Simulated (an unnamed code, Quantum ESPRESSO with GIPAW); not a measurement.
# From a shielding tensor to span, skew and asymmetry: 35Cl in SrClF

A GIPAW calculation (PBEsol, plane-wave PAW, Quantum ESPRESSO with GIPAW in a patched development version; no macroscopic shape term) gives this shielding tensor, in ppm and Cartesian axes, for one Cl site of SrClF (atom 3; bound to Sr5; site symmetry 4mm):

```
    796.70        0.00        0.00
      0.00      796.70        0.00
      0.00        0.00      751.82
```

The cell is the P4/nmm form of a database entry, atoms relaxed, static and at 0 K.

To turn shieldings into shifts, lines fitted to measured solids are used. 35Cl: δ = (909.6 − σ) / 1.084, zero at aqueous Cl-, fitted to 5 measured values, from AlCl3, CuCl, KCl, LiCl and NaCl, with a scatter of 4.3 ppm r.m.s., with σ taken with the shape term of a sphere (10.2 ppm here). Kinds of site that fitted badly were split off after the misses were seen, so the scatter is that of the points kept.

**Task.** Find the isotropic shielding, the principal values, span and skew, and the reduced anisotropy and asymmetry, and turn them into shifts.

1. The isotropic value is a third of the trace: (796.70 + 796.70 + 751.82) / 3 = 781.7 ppm.

2. Line positions depend to first order on the symmetric part alone, (σ + σᵀ)/2, which here differs from the tensor by rounding at most. Less the isotropic value it is

```
     14.96        0.00        0.00
      0.00       14.96        0.00
      0.00        0.00      -29.92
```

3. For this traceless matrix D, let p = tr(D²)/6 = 223.8 and q = det(D)/2 = -3348. With φ = arccos(q / p^(3/2)) / 3 = 60.00°, the eigenvalues are 2√p cos(φ + 120°·m): 15.0, 15.0 and -29.9. So σ11 = 751.8, σ22 = 796.7 and σ33 = 796.7 ppm.

4. Span Ω = σ33 − σ11 = 44.9 ppm. Skew κ = 3(σ_iso − σ22)/Ω = -1.00.

5. In the Haeberlen order, zz is the value farthest from σ_iso (751.8), yy the nearest (796.7). The reduced anisotropy is σ_zz − σ_iso = -29.9 ppm and η = (σ_yy − σ_xx)/(σ_zz − σ_iso) = 0.00. η = 0 and κ = ±1 follow from the axis through the site.

6. On the shift scale δ = (909.6 − σ − 10.2) / 1.084: δ_iso = 108.5 ppm, δ11 = 136.1, δ22 = 94.7, δ33 = 94.7 ppm. From the shielding alone, a static powder pattern of a rigid site has its edges at δ11 and δ33 and its peak at δ22; the quadrupolar coupling of this nucleus reshapes it and can swamp it. The line's scatter, 4.3 ppm, is the least error to expect on δ_iso. The slope was fitted to isotropic values, so its use on principal values is an assumption. The sphere's term is a rough estimate taken as isotropic; its anisotropy can move the principal values by a few ppm, most in hexagonal and trigonal cells, where this build's susceptibility is unreliable.

Wall times in the study that this comes from, which may hold more runs than are used here (PBEsol, SrClF, 6 atoms, k-mesh 4×4×3, cutoff 55 Ry), all on 4 MPI ranks of Arm Neoverse V1, shared host:

| program | run | wall time |
| --- | --- | --- |
| Quantum ESPRESSO's pw.x | SCF | 23 s |
| Quantum ESPRESSO's gipaw.x | NMR shieldings | 2.8 min |

Each time is that of one step. Some steps read the files of earlier runs, which need not all be listed here.

[Banner, clock, file and message-heading lines were taken out of the pw.x and gipaw.x logs.]

[Logs are printed without paths, hosts, clocks, repeated set-up lines and the standing remarks that a program may print on its own settings, such as how far it seeks lower states.]

[Hosts, paths, dates, database ids (printed as entryN), source tags and the programs' standing remarks are cut or masked in the printed files.]

[This study's Quantum ESPRESSO runs used a patched development version (8.0dev).]
